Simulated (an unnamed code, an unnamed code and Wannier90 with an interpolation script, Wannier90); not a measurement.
Planning a run of the unnamed code on CaH2O2 (Portlandite). The input:

```yaml
crystal:
  lattice:
    - [3.589, 0.0, 0.0]
    - [-1.7945, 3.1081651742, 0.0]
    - [0.0, 0.0, 4.911]
  atoms:
    - { symbol: Ca, position: [0.0, 0.0, 0.0] }
    - { symbol: H, position: [0.3333333333, 0.6666666667, 0.5726489655] }
    - { symbol: H, position: [0.6666666667, 0.3333333333, 0.4273510345] }
    - { symbol: O, position: [0.3333333333, 0.6666666667, 0.7715782124] }
    - { symbol: O, position: [0.6666666667, 0.3333333333, 0.2284217876] }
kpoints:
  mp_grid: { grid: [6, 6, 4] }
hamiltonian:
  xc: lda
scf:
  occupations: { method: fixed }
gw:
  n_empty_bands: 206
  ecut_chi: 140.0
  qp_bands: [v4, c1]
  screening: { model: godby_needs }
```

```sh
dft run input.yaml --threads 8 --pin off --max-ram 18432MiB --backend cpu --events-out ev --progress --plain --runs-dir out
```

**Question.** How long will it take on 8 threads of Arm Neoverse V2, shared host, and how much memory?

It took 1.7 min; on shared hardware allow 51 s to 3.4 min. Peak host memory was 1.1 GiB. The sizes that set the cost: 1055 plane waves a state, 24 irreducible k points, 218 bands summed, 207 plane waves in the screening and 7 SCF cycles.

The screening grows as filled bands × empty bands × pairs of k points, times the square of the screening basis for the matrix.

[Paths, hosts, dates, memory and timing lines, banners, echoed tables and standing remarks are left out of the program output.]

[Logs are printed without paths, hosts, clocks, repeated set-up lines and the standing remarks that a program may print on its own settings, such as how far it seeks lower states.]

[Runs of the session that timed out or met a known fault of the program may be left out.]

[Hosts, paths, dates, database ids (printed as entryN), source tags and the programs' standing remarks are cut or masked in the printed files.]
